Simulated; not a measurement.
# MgS: muon and muonium states

Aim: the sites at which an implanted muon comes to rest in MgS, and what a muon-spin experiment would see there. The muon is a hydrogen atom in the runs.

Method: DFT, PBE, plane-wave PAW, PAW set soft_2, spin-polarised where the cell is neutral, scalar-relativistic.

### 1. The starting structure

The cell holds 17 atoms: 8 S, 8 Mg and 1 H. Its edges and angles: a = 7.359 Å, b = 7.359 Å, c = 7.359 Å, α = 60.0°, β = 60.0°, γ = 60.0°. It derives from MgS (Niningerite). Nearest the centre at fractional (0.101, 0.133, 0.136): H17 at 0.00 Å, S2 at 2.11 Å, Mg11 at 2.19 Å, Mg13 at 2.21 Å, Mg9 at 2.22 Å, S1 at 2.29 Å, S5 at 2.30 Å, S3 at 2.33 Å. The cell carries charge +1.

### 2. Start at (0.101, 0.133, 0.136), cell charge +1

The muon is put into a void, 2.11 Å from the nearest atom. The cell has one electron fewer, as for a bare positive muon.

input.yaml reads:

```yaml
crystal:
  lattice:
    - [5.2033, 5.2033, 0.0]
    - [0.0, 5.2033, 5.2033]
    - [5.2033, 0.0, 5.2033]
  atoms:
    - { symbol: S, position: [0.25, 0.25, 0.25] }
    - { symbol: S, position: [0.75, 0.25, 0.25] }
    - { symbol: S, position: [0.25, 0.25, 0.75] }
    - { symbol: S, position: [0.75, 0.25, 0.75] }
    - { symbol: S, position: [0.25, 0.75, 0.25] }
    - { symbol: S, position: [0.75, 0.75, 0.25] }
    - { symbol: S, position: [0.25, 0.75, 0.75] }
    - { symbol: S, position: [0.75, 0.75, 0.75] }
    - { symbol: Mg, position: [0.0, 0.0, 0.0] }
    - { symbol: Mg, position: [0.5, 0.0, 0.0] }
    - { symbol: Mg, position: [0.0, 0.0, 0.5] }
    - { symbol: Mg, position: [0.5, 0.0, 0.5] }
    - { symbol: Mg, position: [0.0, 0.5, 0.0] }
    - { symbol: Mg, position: [0.5, 0.5, 0.0] }
    - { symbol: Mg, position: [0.0, 0.5, 0.5] }
    - { symbol: Mg, position: [0.5, 0.5, 0.5] }
    - { symbol: H, position: [0.10052, 0.13252, 0.13636] }
total_charge: 1
kpoints:
  mp_grid: { grid: [2, 2, 2] }
scf:
  lower_state_search: "off"
  occupations: { method: fermi_dirac, width: 0.02 }
hamiltonian:
  xc: pbe
output:
  efg:
    contact_densities: true
    quadrupole_moments_barn: { S: -0.0694, Mg: 0.1994 }
  forces: true
# [... lines on directions and stored grids left out ...]
relax:
  f_tol: 0.03
  max_steps: 35
```

Run with:

```sh
$ dft run input.yaml --threads 4 --pin off --max-ram 8192MiB --backend cpu --events-out ev --progress --plain --runs-dir out
```

Numbers of over 12 decimals in the logs are rounded to 6 here.

Output:

```text
Engine: dft, aarch64-unknown-linux-gnu
Pseudopotentials: kind: paw
Pseudopotential: S, paw, valence charge 6, recommended cutoff 420 eV (normal), S.paw
Pseudopotential: Mg, paw, valence charge 10, recommended cutoff 420 eV (normal), Mg.paw
Pseudopotential: H, paw, valence charge 1, recommended cutoff 420 eV (normal), H.paw
Functional definition: PBE
  parameter kappa = 0.804
  parameter beta = 0.066725
  exchange = pbe_x(kappa = kappa, mu = beta*pi^2/3)
  correlation = pbe_c(beta = beta)
Crystal: 17 atoms, lattice volume = 281.752 Å³
Basis set: ecut = 420 eV, 5577 PW (Γ), exchange–correlation on 100×100×100 points (8 copies of the dense FFT grid, shifted against one another)
Bands: 81, of which v1, the nominal top of the filled ones, is band 64 counted from 1 (63 counted from 0)
Symmetry: 1 space group operations
Space group: P1 (ITA 1), of the structure as read, at distance tolerance 6.6e-5 Å
k-points: 8
Non-local potential: S, projectors of the file, l = 0: 2, l = 1: 2, l = 2: 2
Non-local potential: Mg, projectors of the file, l = 0: 3, l = 1: 2, l = 2: 1
Non-local potential: H, projectors of the file, l = 0: 2, l = 1: 1
PAW form: soft (Blöchl's): semilocal exchange-correlation on the pseudo side does not see the compensation charge
PAW one-centre angular grid: S, 110 points (default); XC on 64 Gauss nodes
PAW one-centre angular grid: Mg, 110 points (default); XC on 64 Gauss nodes
PAW one-centre angular grid: H, 110 points (default); XC on 64 Gauss nodes
Initial density: superposition of atomic densities (neutral atoms scaled as one to the charged cell's electrons: chi_scale 0, normalization atom), corrected by the library's trained network
Initial wavefunctions: pseudopotential atomic-orbital guess
Functional: x = pbe(κ = 0.804, μ = 0.219515), c = pbe(β = 0.066725)
SCF iter   1: F=—  HF=-22651.213004 eV  |F-HF|=—  |Δ(HF+E_count)|=         —  Δρ=2.29e-2  dr2=1.97e0  ethr=1.77e-3  ⟨swp⟩=6.2  Hψ=2795  notcnv=0  defer=35
preconditioner: auto → Resta (q_TF=auto, 2.392 Å⁻¹)  ε∞=4.0  [insulator: Δε(μ)=0.966 eV  Ē_g=10.248 eV  σ=0.020 eV  W_gap=1.00  n_scr=58 (ndim 8)  ℏωp=17.7 eV  f_vac=0.000  D(μ)=0.00/eV (n_scr^D=0)  ε∞_Penn≈4.0]
SCF iter   2: F=—  HF=-22650.587320 eV  |F-HF|=—  |Δ(HF+E_count)|=   6.26e-1  Δρ=1.03e-2  dr2=5.19e-1  ethr=1.54e-3  ⟨swp⟩=2.8  Hψ=989  notcnv=0  defer=79
SCF iter   3: F=—  HF=-22650.435442 eV  |F-HF|=—  |Δ(HF+E_count)|=   1.52e-1  Δρ=4.87e-3  dr2=1.03e-1  ethr=4.05e-4  ⟨swp⟩=3.9  Hψ=932  notcnv=0  defer=80
SCF iter   4: F=—  HF=-22650.407431 eV  |F-HF|=—  |Δ(HF+E_count)|=   2.80e-2  Δρ=1.15e-3  dr2=7.48e-3  ethr=8.04e-5  ⟨swp⟩=2.9  Hψ=1054  notcnv=0  defer=77
[...]
NSCF: frozen V_eff on 8 k-points
[...]
SCF converged after 3 iterations
Free energy (F): -22651.780908 eV
Harris-Foulkes:  -22651.780908 eV  (|F-HF|=7.02e-10)
Internal energy: -22651.780908 eV  (E = F + TS)
E sigma→0 (E₀):  -22651.780908 eV
Fermi energy:    7.741889 eV
[...]
--- Forces (eV/Å), atoms counted from 1 ---
  atom   1  S     -0.00034221    -0.00054147     0.00000679
  atom   2  S      0.00765589     0.00671617    -0.00648058
  atom   3  S      0.00006318    -0.00115154     0.00120176
  atom   4  S      0.00160787    -0.00050248    -0.00130751
  atom   5  S     -0.00050130     0.00001692     0.00074510
  atom   6  S     -0.00043796     0.00145196    -0.00136109
  atom   7  S      0.00082310     0.00102193    -0.00104163
  atom   8  S      0.00153088     0.00131718     0.00049865
[...]
atom  14  Mg    -0.00060493    -0.00037414     0.00027664
  atom  15  Mg    -0.00095684    -0.00097787     0.00117625
  atom  16  Mg    -0.00071102    -0.00052989     0.00110240
  atom  17  H     -0.00781645    -0.00643694     0.00592342
  max |Σ_I F_I| component: 1.63e-5 eV/Å
--- PAW observables at the nuclei: V_zz in 10²¹ V/m², potentials from the cell's mean, atoms counted from 1 ---
[...]
atom  16  Mg V_zz =    +0.161974   η = 0.0891   by run symmetry: allowed   C_q = +0.7810 MHz
            electrostatic potential = -1101.059084 V   contact ρ = 7796.373660 e/Å³
  atom  17  H  V_zz =    +1.695176   η = 0.0020   by run symmetry: allowed
            electrostatic potential = -38.284003 V   contact ρ = 2.749480 e/Å³
--- Band table (eV; the first three rows and the last of 8) ---
  k-point 0: bands = [... 60 lower, 6.1148, 6.3992, 6.4973, 6.4973, 8.9726, 9.1466, 9.1477, 9.5607, ... 13 higher]
  k-point 1: bands = [... 60 lower, 6.0824, 6.1776, 6.1849, 6.2151, 9.6213, 10.6121, 10.8538, 10.8734, ... 13 higher]
  k-point 2: bands = [... 60 lower, 6.0823, 6.1776, 6.1850, 6.2151, 9.6278, 10.6115, 10.8538, 10.8730, ... 13 higher]
  k-point 7: bands = [... 60 lower, 6.0822, 6.1776, 6.1851, 6.2152, 9.6303, 10.6113, 10.8538, 10.8728, ... 13 higher]
--- Relaxed structure (9 steps of the walk, 9 accepted, 0 SCFs on fresh bases) ---
  F+E_penalty+E_count = -22651.78090767 eV   max|allowed force component| = 7.817e-3 eV/Å
  atoms:
    - { symbol: S, position: [0.255019, 0.247495, 0.247693] }
    - { symbol: S, position: [0.737855, 0.254024, 0.254196] }
    - { symbol: S, position: [0.255038, 0.247521, 0.750021] }
    - { symbol: S, position: [0.759729, 0.245423, 0.747553] }
    - { symbol: S, position: [0.255021, 0.749876, 0.247702] }
    - { symbol: S, position: [0.759729, 0.747382, 0.245596] }
    - { symbol: S, position: [0.267916, 0.743986, 0.744240] }
    - { symbol: S, position: [0.759732, 0.747386, 0.747555] }
    - { symbol: Mg, position: [0.016057, -0.017291, -0.017150] }
    - { symbol: Mg, position: [0.505909, -0.00199957, -0.00181341] }
    - { symbol: Mg, position: [0.016135, -0.017466, 0.518874] }
    - { symbol: Mg, position: [0.506715, -0.013657, 0.503627] }
    - { symbol: Mg, position: [0.016084, 0.518537, -0.017201] }
    - { symbol: Mg, position: [0.506700, 0.503450, -0.013491] }
    - { symbol: Mg, position: [0.00971937, 0.496732, 0.496892] }
    - { symbol: Mg, position: [0.506710, 0.503415, 0.503620] }
    - { symbol: H, position: [-0.033550, 0.177709, 0.178447] }
```

Elapsed: 22 s, on 4 threads of Arm Neoverse V1, shared host; peak memory 0.85 GiB.

Relaxation path:

```csv
step,energy less that of the first step (eV),largest force component (eV/Å)
1,0.0000,0.5754
2,-0.4495,0.7713
3,-0.8112,1.1096
4,-1.1315,0.4882
5,-1.3611,0.1284
6,-1.3714,0.0711
7,-1.3735,0.0692
8,-1.3748,0.0077
9,-1.3748,0.0078
```

The atoms that moved most (Å):

```csv
atom,dx,dy,dz,length
H17,-0.479,-0.462,0.454,0.806
Mg11,0.182,-0.007,0.007,0.182
Mg13,-0.006,0.180,0.007,0.180
Mg9,-0.006,-0.006,-0.179,0.179
S7,0.063,0.062,-0.061,0.108
Mg16,0.054,0.053,0.037,0.084
Mg12,0.054,-0.036,-0.052,0.083
Mg14,-0.035,0.053,-0.052,0.082
```

Final coordinates:

```cif
data_structure
_symmetry_space_group_name_H-M 'P 1'
_symmetry_Int_Tables_number 1
_cell_length_a 7.3586
_cell_length_b 7.3586
_cell_length_c 7.3586
_cell_angle_alpha 60.000
_cell_angle_beta 60.000
_cell_angle_gamma 60.000
_cell_volume 281.75
loop_
_atom_site_label
_atom_site_type_symbol
_atom_site_fract_x
_atom_site_fract_y
_atom_site_fract_z
_atom_site_occupancy
S1 S 0.25502 0.24749 0.24769 1
S2 S 0.73786 0.25402 0.25420 1
S3 S 0.25504 0.24752 0.75002 1
S4 S 0.75973 0.24542 0.74755 1
S5 S 0.25502 0.74988 0.24770 1
S6 S 0.75973 0.74738 0.24560 1
S7 S 0.26792 0.74399 0.74424 1
S8 S 0.75973 0.74739 0.74755 1
Mg9 Mg 0.01606 0.98271 0.98285 1
Mg10 Mg 0.50591 0.99800 0.99819 1
Mg11 Mg 0.01614 0.98253 0.51887 1
Mg12 Mg 0.50671 0.98634 0.50363 1
Mg13 Mg 0.01608 0.51854 0.98280 1
Mg14 Mg 0.50670 0.50345 0.98651 1
Mg15 Mg 0.00972 0.49673 0.49689 1
Mg16 Mg 0.50671 0.50342 0.50362 1
H17 H 0.96645 0.17771 0.17845 1
```

Nearest to the muon at the end: S 1.37 Å, Mg 2.29 Å, Mg 2.30 Å, Mg 2.30 Å, S 2.73 Å, S 2.73 Å. The second moment of the nuclear dipoles gives a zero-field width Δ of 0.020 μs⁻¹, carried by rare isotopes, so the decay isn't the Gaussian Kubo-Toyabe form.

### 3. Start at (0.101, 0.133, 0.136), neutral cell

The muon is put into a void, 2.11 Å from the nearest atom. The cell keeps the electron, as for muonium.

input.yaml, as its differences from that of step 2:

```diff
@@ -22,4 +22,5 @@
     - { symbol: Mg, position: [0.5, 0.5, 0.5] }
-    - { symbol: H, position: [0.10052, 0.13252, 0.13636] }
-total_charge: 1
+    - { symbol: H, position: [0.10052, 0.13252, 0.13636], spin: 0.8 }
+magnetization:
+  spin_polarized: true
 kpoints:
```

Output:

```text
[...]
Crystal: 17 atoms, lattice volume = 281.752 Å³
Basis set: ecut = 420 eV, 5577 PW (Γ), exchange–correlation on 100×100×100 points (8 copies of the dense FFT grid, shifted against one another)
Bands: 82, of which v1, the nominal top of the filled ones, is band 65 counted from 1 (64 counted from 0)
Symmetry: 1 space group operations
[...]
k-points: 8
[...]
Starting moments: Σ|m| = 0.8 μB on 1 of 17 sites
[...]
SCF iter   1: F=—  HF=-22642.759074 eV  |F-HF|=—  |Δ(HF+E_count)|=         —  Δρ=1.84e-2 (↑1.78e-2 ↓1.84e-2)  dr2=2.61e0  dr2_m=2.34e-2  M=0.750 μB ∫|m|=0.756 μB  β_m=0.30  ethr=2.03e-3  ⟨swp⟩=4.5  Hψ=8954  notcnv=0  defer=1
[...]
spin=Collinear: Resta preconditioning applied to the charge; magnetization (m = ρ↑ − ρ↓) channel mixes plain (no charge-response kernel on spin).
[...]
atoms:
    - { symbol: S, position: [0.252700, 0.253454, 0.253751] }
    - { symbol: S, position: [0.736579, 0.254482, 0.254358] }
    - { symbol: S, position: [0.252169, 0.253549, 0.740874] }
    - { symbol: S, position: [0.749747, 0.248660, 0.750770] }
    - { symbol: S, position: [0.252502, 0.740371, 0.253782] }
    - { symbol: S, position: [0.749822, 0.750651, 0.248843] }
    - { symbol: S, position: [0.247022, 0.750953, 0.751164] }
    - { symbol: S, position: [0.749709, 0.750871, 0.750852] }
    - { symbol: Mg, position: [-1.1319544482457037e-5, 0.00195321, 0.00215606] }
    - { symbol: Mg, position: [0.494317, 0.0018536, 0.00209504] }
    - { symbol: Mg, position: [5.2780309201527764e-5, 0.00193597, 0.496174] }
    - { symbol: Mg, position: [0.499840, -0.00316348, 0.501854] }
    - { symbol: Mg, position: [1.2882835510569235e-5, 0.495985, 0.00215175] }
    - { symbol: Mg, position: [0.499886, 0.501683, -0.00312331] }
    - { symbol: Mg, position: [-0.00389156, 0.501258, 0.501485] }
    - { symbol: Mg, position: [0.499810, 0.501546, 0.501801] }
    - { symbol: H, position: [0.120253, 0.126477, 0.127374] }
[key lines of the parts left out:]
SCF converged after 6 iterations
Magnetization: 0.7500 μB (64.8750 up, 64.1250 down)
Free energy (F): -22642.805239 eV
Fermi energy:    8.262115 eV
```

Wall time 32 s (4 threads); peak memory 0.94 GiB; 2 min of CPU time.

Relaxation path:

| step | energy less that of the first step (eV) | largest force component (eV/Å) |
| --- | --- | --- |
| 1 | 0.0000 | 0.3508 |
| 2 | -0.0610 | 0.0440 |
| 3 | -0.0644 | 0.0188 |
| 4 | -0.0650 | 0.0177 |

The atoms that moved most (Å):

```
atom      dx      dy      dz  length
 H17   0.056   0.071  -0.078   0.120
  S2  -0.047  -0.047   0.046   0.081
  S1   0.034   0.032   0.037   0.060
  S5   0.033  -0.037  -0.030   0.058
  S3  -0.036   0.030  -0.029   0.055
Mg10  -0.019  -0.020   0.021   0.034
 Mg9   0.011   0.010   0.021   0.026
Mg13   0.011  -0.021  -0.010   0.026
```

The relaxed structure:

```
S Mg H
1.0
     5.20330    5.20330    0.00000
     0.00000    5.20330    5.20330
     5.20330    0.00000    5.20330
S Mg H
8 8 1
Direct
  0.25270 0.25345 0.25375
  0.73658 0.25448 0.25436
  0.25217 0.25355 0.74087
  0.74975 0.24866 0.75077
  0.25250 0.74037 0.25378
  0.74982 0.75065 0.24884
  0.24702 0.75095 0.75116
  0.74971 0.75087 0.75085
  0.99999 0.00195 0.00216
  0.49432 0.00185 0.00210
  0.00005 0.00194 0.49617
  0.49984 0.99684 0.50185
  0.00001 0.49598 0.00215
  0.49989 0.50168 0.99688
  0.99611 0.50126 0.50148
  0.49981 0.50155 0.50180
  0.12025 0.12648 0.12737
```

Nearest to the muon at the end: Mg 2.22 Å, Mg 2.22 Å, Mg 2.22 Å, Mg 2.25 Å, S 2.31 Å, S 2.32 Å. The cell's moment is 0.75 μB: the electron is only partly bound, so no coupling is read.

### 4. Start at (0.257, 0.329, 0.401), cell charge +1

The muon is put 1.51 Å from its nearest atom, a rough guess at a bonding site. The cell has one electron fewer, as for a bare positive muon.

input.yaml, as its differences from that of step 3:

```diff
@@ -22,5 +22,4 @@
     - { symbol: Mg, position: [0.5, 0.5, 0.5] }
-    - { symbol: H, position: [0.10052, 0.13252, 0.13636], spin: 0.8 }
-magnetization:
-  spin_polarized: true
+    - { symbol: H, position: [0.25673, 0.32864, 0.40055] }
+total_charge: 1
 kpoints:
@@ -37,3 +36,2 @@
   forces: true
-# [... lines on directions and stored grids left out ...]
 relax:
```

Output:

```text
[...]
Crystal: 17 atoms, lattice volume = 281.752 Å³
Basis set: ecut = 420 eV, 5577 PW (Γ), exchange–correlation on 100×100×100 points (8 copies of the dense FFT grid, shifted against one another)
Bands: 81, of which v1, the nominal top of the filled ones, is band 64 counted from 1 (63 counted from 0)
Symmetry: 1 space group operations
[...]
k-points: 8
[...]
SCF iter   1: F=—  HF=-22651.382493 eV  |F-HF|=—  |Δ(HF+E_count)|=         —  Δρ=1.83e-2  dr2=1.09e0  ethr=1.77e-3  ⟨swp⟩=6.0  Hψ=2762  notcnv=0  defer=51
[...]
SCF iter   6: F=-22650.873733 eV  HF=-22650.873733 eV  |F-HF|=2.07e-7  |Δ(HF+E_count)|=   6.13e-6  Δρ=2.30e-5  dr2=1.70e-6  ethr=1.71e-8  ⟨swp⟩=2.0  Hψ=2018  notcnv=0
SCF 1 converged in 6 iterations: F = -22650.873733 eV  dr2 = 1.70e-6
[...]
F+E_penalty+E_count = -22651.76861548 eV   max|allowed force component| = 5.384e-3 eV/Å
  atoms:
    - { symbol: S, position: [0.250320, 0.254571, 0.252851] }
    - { symbol: S, position: [0.753234, 0.252704, 0.245692] }
    - { symbol: S, position: [0.250383, 0.254614, 0.738226] }
    - { symbol: S, position: [0.747507, 0.256467, 0.746675] }
    - { symbol: S, position: [0.248474, 0.757443, 0.245697] }
    - { symbol: S, position: [0.750358, 0.754612, 0.244913] }
    - { symbol: S, position: [0.252240, 0.751749, 0.746667] }
    - { symbol: S, position: [0.750360, 0.754595, 0.755255] }
    - { symbol: Mg, position: [0.00134414, 0.00557846, -0.00695533] }
    - { symbol: Mg, position: [0.509267, -0.00429687, -0.006979] }
    - { symbol: Mg, position: [-0.0033596, 0.000835442, 0.501592] }
    - { symbol: Mg, position: [0.529035, -0.024276, 0.506041] }
    - { symbol: Mg, position: [-0.00854973, 0.513513, -0.00698842] }
    - { symbol: Mg, position: [0.504103, 0.508308, -0.00595513] }
    - { symbol: Mg, position: [-0.028491, 0.533266, 0.506030] }
    - { symbol: Mg, position: [0.499399, 0.503627, 0.494984] }
    - { symbol: H, position: [0.251106, 0.255329, 0.442804] }
[key lines of the parts left out:]
SCF converged after 5 iterations
Free energy (F): -22651.768615 eV
Fermi energy:    7.623862 eV
```

The job ended after 14 s (4 threads; peak memory 0.83 GiB).

The steps of the relaxation:

```csv
step,energy less that of the first step (eV),largest force component (eV/Å)
1,0.0000,2.8758
2,-0.6767,1.4288
3,-0.8579,0.3579
4,-0.8904,0.0528
5,-0.8937,0.0488
6,-0.8949,0.0054
```

The atoms that moved most (Å):

```
atom      dx      dy      dz  length
 H17   0.191  -0.411  -0.162   0.481
Mg15  -0.117   0.025   0.204   0.237
Mg12   0.183   0.025  -0.095   0.207
Mg13  -0.081   0.026   0.034   0.091
  S3  -0.059   0.026  -0.037   0.075
Mg14  -0.010   0.065   0.012   0.066
Mg10   0.012   0.026  -0.059   0.065
  S8   0.029   0.026   0.051   0.064
```

Nearest to the muon at the end: S 1.40 Å, Mg 2.10 Å, Mg 2.10 Å, S 2.17 Å, Mg 3.00 Å, Mg 3.01 Å. The second moment of the nuclear dipoles gives a zero-field width Δ of 0.022 μs⁻¹, carried by rare isotopes, so the decay isn't the Gaussian Kubo-Toyabe form.

[end of part 1 of 2]

[Logs are printed without paths, hosts, clocks, repeated set-up lines and the standing remarks that a program may print on its own settings, such as how far it seeks lower states.]

[Hosts, paths, dates, database ids (printed as entryN), source tags and the programs' standing remarks are cut or masked in the printed files.]
